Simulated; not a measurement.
## AlAs (F-43m): free strain along [-110] against strain, fitted and tested on a withheld row

System: AlAs (F-43m), 1 Al and 1 As in the cell. From the study “AlAs (F-43m): modes against uniaxial strain along [110]”.

Method: DFT LDA, scalar-relativistic, plane waves, PAW; PAW set soft_1. Settings shared by all rows: cutoff 420 eV. The PAW files were made for PBE; the program adapts parts of them to the functional of the run, but their partial waves stay those of PBE, an approximation that was not tested in this session. Only the zone centre was solved, so an instability at another wavevector cannot show here.

Stress is positive in compression; energies are extrapolated to zero smearing, and E0 is that at rest; the edges not held and the atoms are relaxed in each cell.

Computed values, one withheld:

```csv
strain (%),free strain along [-110] (%)
-4,0.1124
-3,0.0789
-2,0.0494
-1,0.0243
0,0.0000
1,-0.0172
2,-0.0299
3,-0.0377
4,?
```

What free strain along [-110] should the row at strain = 4 % hold? Fit a suitable law to the other rows.

**Law.** A free edge answers a strain in proportion at first, so a cubic holds the ratio and its change. In symbols, y = c0 + c1 x + c2 x² + c3 x³, both in %, with free strain along [-110] in %.

**Fit.** Least squares on 8 rows gives c0 = 8.0087e-4, c1 = -0.020242, c2 = 0.0022287 and c3 = 8.1818e-5.

```csv
strain (%),computed,fit,computed − fit
-4,0.1124,0.11219,0.00021
-3,0.0789,0.07938,-0.00048
-2,0.0494,0.04955,-0.00015
-1,0.0243,0.02319,0.00111
0,0.0000,0.00080,-0.00080
1,-0.0172,-0.01713,-0.00007
2,-0.0299,-0.03011,0.00021
3,-0.0377,-0.03766,-0.00004
```

At zero strain the ratio is −c1 = 0.0202, the Poisson ratio for this pair of directions.

**Prediction.** At strain = 4 % the law predicts -0.03927 %. The computed value is -0.0407 %, 0.00143 below the prediction (3.6 % of it). The row lies beyond the fitted rows, so this is an extrapolation. The miss is 2.7 times the rms residual of the fit, 0.00053.

Wall times in the study that this comes from, which may hold more runs than are used here (LDA, AlAs, 2 atoms, cutoff 420 eV), all on 4 threads of Arm Neoverse V2, shared host:

| run | k-mesh | runs | wall time |
| --- | --- | --- | --- |
| cell relaxation | 8×8×8 | 1 | 2 s |
| cell relaxation | 12×12×12 | 9 | 2.5 to 16 s each |
| DFPT phonons | 12×12×12 | 9 | 27 to 29 s each |

[Logs are printed without paths, hosts, clocks, repeated set-up lines and the standing remarks that a program may print on its own settings, such as how far it seeks lower states.]

[Hosts, paths, dates, database ids (printed as entryN), source tags and the programs' standing remarks are cut or masked in the printed files.]
